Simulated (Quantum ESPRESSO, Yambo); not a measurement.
Two runs on InP (F-43m).

The database entry behind the starting cell differs from later determinations by our own check (0.1 to 0.3 % short, probably kX units), so it need not match the best structure at ambient conditions.

```xyz
2
Lattice="0.0000 2.9305 2.9305 2.9305 0.0000 2.9305 2.9305 2.9305 0.0000" Properties=species:S:1:pos:R:3 pbc="T T T"
In    0.0000    0.0000    0.0000
P     1.4652    1.4652    1.4652
```

The cell and positions come from the Crystallography Open Database and are kept as given unless a step says otherwise.

The first (Yambo, G0W0 on PBE, norm-conserving files, 4×4×4 mesh, 255 bands, screening to 231.3 eV, Godby-Needs plasmon pole) moved the gap on the mesh from 0.71 eV to 1.41 eV.

**Question.** What gap does the second give (Yambo, one-shot Hartree-Fock on PBE, norm-conserving files, 4×4×4 mesh, 255 bands, static)?

6.44 eV, that is +5.03 eV from the first. Without screening, exchange opens the gap far too much.

The 4×4×4 mesh is coarse for this cell, which bears on the long-range parts of exchange and screening.

The many-body steps are scalar-relativistic: spin-orbit coupling is not in them.

Measured cost of this study's runs, whether or not they are used above (InP, 2 atoms, cutoff 80 Ry), all on 8 MPI ranks of Arm Neoverse V2, shared host:

| program | run | level | k-mesh | bands | wall time |
| --- | --- | --- | --- | --- | --- |
| Quantum ESPRESSO's pw.x | SCF | PBE | 6×6×6 | – | 3.2 s |
| Quantum ESPRESSO's pw.x | states at fixed density | PBE | 4×4×4 | 606 | 71 s |

Each time is that of one step. Some steps read the files of earlier runs, which need not all be listed here.

[Paths, hosts, dates, memory and timing lines, banners, echoed tables and standing remarks are left out of the program output.]

[Logs are printed without paths, hosts, clocks, repeated set-up lines and the standing remarks that a program may print on its own settings, such as how far it seeks lower states.]

[Runs of the session that timed out or met a known fault of the program may be left out.]

[Hosts, paths, dates, database ids (printed as entryN), source tags and the programs' standing remarks are cut or masked in the printed files.]

[This study's Quantum ESPRESSO runs used version 7.5.]
